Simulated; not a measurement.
# Magnetic state of GdSi3Ir from several starts

Wanted: the moments of GdSi3Ir and the energy of each order that was tried.

Program: an electronic-structure code. Level of theory: PBEsol with U = 6 eV on Gd f; plane-wave spin-polarised DFT, collinear, default PAW files, self-consistent single point. Results are calculated unless marked as measured.

Most raw output is cut from this account.

In doubt: couplings from runs with rigid moments are approximate, which bears on exchange couplings and what follows from them.

## 1. The starting structure

It takes space group I4mm (No. 107, tetragonal). The conventional cell has a = 4.212 Å, b = 4.212 Å, c = 9.827 Å, α = 90.00°, β = 90.00°, γ = 90.00°. Gd has 12 Si at 3.09 to 3.35 Å and 5 Ir at 3.34 to 3.40 Å nearest. Nearest to Si lie 1 Ir at 2.35 Å and 4 Si at 2.57 Å and 4 Gd at 3.09 Å. Nearest to Si lie 2 Ir at 2.37 Å and 6 Si at 2.57 to 2.98 Å and 4 Gd at 3.12 to 3.35 Å. Nearest to Ir lie 5 Si at 2.35 to 2.37 Å and 5 Gd at 3.34 to 3.40 Å. Farther neighbours are not listed.

## 2. Run 1 (ferro +)

The first start has every moment pointing the same way.

Input file input.yaml:

```yaml
crystal:
  lattice:
    - [-2.105857, 2.105857, 4.913499]
    - [2.105857, -2.105857, 4.913499]
    - [2.105857, 2.105857, -4.913499]
  atoms:
    - { symbol: Gd, position: [0.00066, 0.00066, 0.0], spin: 7.0 }
    - { symbol: Si, position: [0.584823, 0.584823, 0.0] }
    - { symbol: Si, position: [0.234945, 0.734945, 0.5] }
    - { symbol: Si, position: [0.734945, 0.234945, 0.5] }
    - { symbol: Ir, position: [0.346152, 0.346152, 0.0] }
magnetization:
  spin_polarized: true
kpoints:
  mp_grid: { grid: [14, 14, 14] }
hamiltonian:
  xc: pbesol
  hubbard:
    sites: [{ species: Gd, l: f, u_eff: 6.0 }]
    projectors: ortho-atomic
scf:
  occupations: { method: fermi_dirac, width: 0.1 }
  lower_state_search: "off"
checkpoint:
  write: ground.run
  compress: false
  write_wavefunctions: false
  write_every: 100000
```

Started as:

```
$ dft run input.yaml --threads 4 --pin off --max-ram 8192MiB --backend cpu --events-out ev --progress --plain --runs-dir out
```

Elapsed: 65 s, on 4 threads of Arm Neoverse V1, shared host; peak memory 1.4 GiB.

Site moment by atom:

| atom | site moment (μB) |
| --- | --- |
| Gd1 | 7.06 |
| Si2 | -0.01 |
| Si3 | -0.01 |
| Si4 | -0.01 |
| Ir5 | -0.02 |

The run ends ferromagnetic, with moments up to 7.06 μB.

## 3. Run 2 (antiferro q=(0,0,1/2) +−)

Wavevectors q are in fractions of the reciprocal vectors of the first cell as typed.

Opposed moments come next; the k mesh has the same density, so that energies compare.

This order needs a doubled cell of 10 atoms.

input.yaml, the sections that differ from step 2:

```yaml
crystal:
  lattice:
    - [-2.105857, 2.105857, 4.913499]
    - [2.105857, -2.105857, 4.913499]
    - [4.211714, 4.211714, -9.826998]
  atoms:
    - { symbol: Gd, position: [0.00066, 0.00066, 0.0], spin: 7.0 }
    - { symbol: Gd, position: [0.00066, 0.00066, 0.5], spin: -7.0 }
    - { symbol: Si, position: [0.584823, 0.584823, 0.0] }
    - { symbol: Si, position: [0.584823, 0.584823, 0.5] }
    - { symbol: Si, position: [0.234945, 0.734945, 0.25] }
    - { symbol: Si, position: [0.234945, 0.734945, 0.75] }
    - { symbol: Si, position: [0.734945, 0.234945, 0.25] }
    - { symbol: Si, position: [0.734945, 0.234945, 0.75] }
    - { symbol: Ir, position: [0.346152, 0.346152, 0.0] }
    - { symbol: Ir, position: [0.346152, 0.346152, 0.5] }
kpoints:
  mp_grid: { grid: [14, 14, 7] }
# magnetization, hamiltonian, scf, checkpoint: as in step 2
```

It took 1.7 min on 4 threads; peak memory 3.6 GiB; 6.9 min of CPU time.

Site moment by atom:

| atom | site moment (μB) |
| --- | --- |
| Gd1 | 7.07 |
| Gd2 | -7.07 |
| Si3 | 0.00 |
| Si4 | 0.00 |
| Si5 | 0.00 |
| Si6 | 0.00 |
| Si7 | 0.00 |
| Si8 | 0.00 |
| Ir9 | 0.00 |
| Ir10 | 0.00 |

The run ends antiferromagnetic, with moments up to 7.07 μB, 0.399 meV an atom below the first run in free energy.

## 4. Order 3, typed as antiferro q=(1/2,1/2,1/2) +−

The density is converged from the given moments; the state reached depends on that start.

This order needs a doubled cell of 10 atoms.

This run holds the same structure in another cell (a 5.746 → 11.491 Å, b 5.746 → 9.827 Å, c 11.491 → 4.212 Å, α 137.0 → 90.0°, β 137.0 → 68.5°, γ 62.4 → 31.2°).

input.yaml, the sections that differ from step 3:

```yaml
crystal:
  lattice:
    - [-4.211714, 4.211714, 9.826998]
    - [0.0, 0.0, 9.826998]
    - [0.0, 4.211714, 0.0]
  atoms:
    - { symbol: Gd, position: [0.0, 0.00066, 0.0], spin: 7.0 }
    - { symbol: Gd, position: [0.5, 0.00066, 0.0], spin: -7.0 }
    - { symbol: Si, position: [0.0, 0.584823, 0.0] }
    - { symbol: Si, position: [0.5, 0.584823, 0.0] }
    - { symbol: Si, position: [0.5, 0.734945, 0.5] }
    - { symbol: Si, position: [0.0, 0.734945, 0.5] }
    - { symbol: Si, position: [0.0, 0.234945, 0.5] }
    - { symbol: Si, position: [0.5, 0.234945, 0.5] }
    - { symbol: Ir, position: [0.0, 0.346152, 0.0] }
    - { symbol: Ir, position: [0.5, 0.346152, 0.0] }
kpoints:
  mp_grid: { grid: [7, 14, 14] }
# magnetization, hamiltonian, scf, checkpoint: as in step 3
```

Elapsed: 85 s, on 4 threads; peak memory 2.4 GiB; 5.6 min of CPU time.

Site moment by atom:

| atom | site moment (μB) |
| --- | --- |
| Gd1 | 7.08 |
| Gd2 | -7.08 |
| Si3 | 0.01 |
| Si4 | -0.01 |
| Si5 | -0.01 |
| Si6 | 0.01 |
| Si7 | -0.01 |
| Si8 | 0.01 |
| Ir9 | 0.01 |
| Ir10 | -0.01 |

The run ends antiferromagnetic, with moments up to 7.08 μB, 0.955 meV an atom below the first run in free energy.

## 5. Run 4 (antiferro q=(0,1/2,0) +−)

The cell is doubled to 10 atoms to hold this order.

This run holds the same structure in another cell (a 11.491 → 5.746 Å, b 9.827 → 11.491 Å, c 4.212 → 5.746 Å, α 90.0 → 137.0°, β 68.5 → 137.0°, γ 31.2 → 62.4°).

input.yaml, the sections that differ from step 4:

```yaml
crystal:
  lattice:
    - [-2.105857, 2.105857, 4.913499]
    - [4.211714, -4.211714, 9.826998]
    - [2.105857, 2.105857, -4.913499]
  atoms:
    - { symbol: Gd, position: [0.00066, 0.00033, 0.0], spin: 7.0 }
    - { symbol: Gd, position: [0.00066, 0.50033, 0.0], spin: -7.0 }
    - { symbol: Si, position: [0.584823, 0.2924115, 0.0] }
    - { symbol: Si, position: [0.584823, 0.7924115, 0.0] }
    - { symbol: Si, position: [0.234945, 0.3674725, 0.5] }
    - { symbol: Si, position: [0.234945, 0.8674725, 0.5] }
    - { symbol: Si, position: [0.734945, 0.1174725, 0.5] }
    - { symbol: Si, position: [0.734945, 0.6174725, 0.5] }
    - { symbol: Ir, position: [0.346152, 0.173076, 0.0] }
    - { symbol: Ir, position: [0.346152, 0.673076, 0.0] }
kpoints:
  mp_grid: { grid: [14, 7, 14] }
# magnetization, hamiltonian, scf, checkpoint: as in step 4
```

Elapsed: 3.2 min, on 4 threads; peak memory 5.5 GiB.

The run ends antiferromagnetic, with moments up to 7.07 μB, 0.566 meV an atom below the first run in free energy.

## 6. Ranking

Lowest of the starts tried; no proof of the ground state. Ranking, by row:

| typed order | final state | order kept | energy over the lowest (meV an atom) | energy (meV a magnetic atom) | largest moment (μB) | net moment (μB a cell) | atoms |
| --- | --- | --- | --- | --- | --- | --- | --- |
| antiferro q=(1/2,1/2,1/2) +- | antiferromagnetic | yes | 0 | 0 | 7.076 | 0 | 10 |
| antiferro q=(0,1/2,0) +- | antiferromagnetic | yes | 0.389 | 1.945 | 7.072 | 0 | 10 |
| antiferro q=(0,0,1/2) +- | antiferromagnetic | yes | 0.557 | 2.783 | 7.07 | 0 | 10 |
| ferro + | ferromagnetic | yes | 0.955 | 4.775 | 7.061 | 7.053 | 5 |

## 7. Against a Heisenberg model

Couplings from a run on the lowest state (rigid moments), the nearest shells, then any above a tenth of the largest J:

| pair | distance (Å) | mean J (meV) | range within the shell (meV) |
| --- | --- | --- | --- |
| Gd–Gd | 4.21 | 0.0374 | 0 |
| Gd–Gd | 5.75 | -0.124 | 0 |
| Gd–Gd | 5.96 | -0.121 | 0 |
| Gd–Gd | 8.28 | -0.0688 | 0 |
| Gd–Gd | 8.42 | 0.0104 | 0 |
| Gd–Gd | 9.42 | -0.00738 | 0 |
| Gd–Gd | 9.83 | 0.0384 | 0 |
| Gd–Gd | 10.20 | -0.0142 | 0 |

With E = −Σ J e·e over ordered pairs, summed pair by pair out to 11.81 Å, the orders cost (meV a magnetic atom):

| typed order | self-consistent | from the couplings |
| --- | --- | --- |
| antiferro q=(1/2,1/2,1/2) +- | 0.0 | 0.0 |
| antiferro q=(0,1/2,0) +- | 1.9 | 1.6 |
| antiferro q=(0,0,1/2) +- | 2.8 | 2.6 |
| ferro + | 4.8 | 4.6 |

## 8. Results

* lowest state found: antiferromagnetic (typed antiferro q=(1/2,1/2,1/2) +−)
* largest site moment in that state: 7.08 μB
* net moment a cell in that state: 0 μB
* next state: antiferromagnetic, 1.94 meV a magnetic atom higher

**Reading.** Of the runs that finished, the antiferromagnetic state from the start «antiferro q=(1/2,1/2,1/2) +−» lies lowest, with moments up to 7.08 μB, 1.9 meV a magnetic atom below the next, another antiferromagnetic state. The two lowest states lie so close that the mesh, the functional or spin–orbit coupling could swap them. The moments on Gd change by no more than 1 % between the orders, so they keep their size. The couplings rank the orders as the self-consistent runs do; the largest miss is 0.305 meV, on an order at 1.94 meV.

What this leaves open: Only free energies at a smearing of 0.1 eV are compared; with states at the Fermi level the differences shift at zero width. Only 4 distinct end states were reached, which is no proof of the ground state: further patterns and wavevectors are not in the ranking. The cell is a computed entry of a database, at its computed volume; whether it is the phase that this substance takes at low temperature was not checked, so the results belong to this structure alone. The program's own search for lower states was off in the run that this rests on. The 4f shell is half filled, so it carries no orbital moment to first order.

[Logs and program files are shortened in this print: banners, set-up blocks, solver, clock and traceback lines can be left out without a mark of their own.]

[Logs are printed without paths, hosts, clocks, repeated set-up lines and the standing remarks that a program may print on its own settings, such as how far it seeks lower states.]

[Hosts, paths, dates, database ids (printed as entryN), source tags and the programs' standing remarks are cut or masked in the printed files.]

[Where a cell is said to come from a database of computed structures, the database is the Materials Project.]
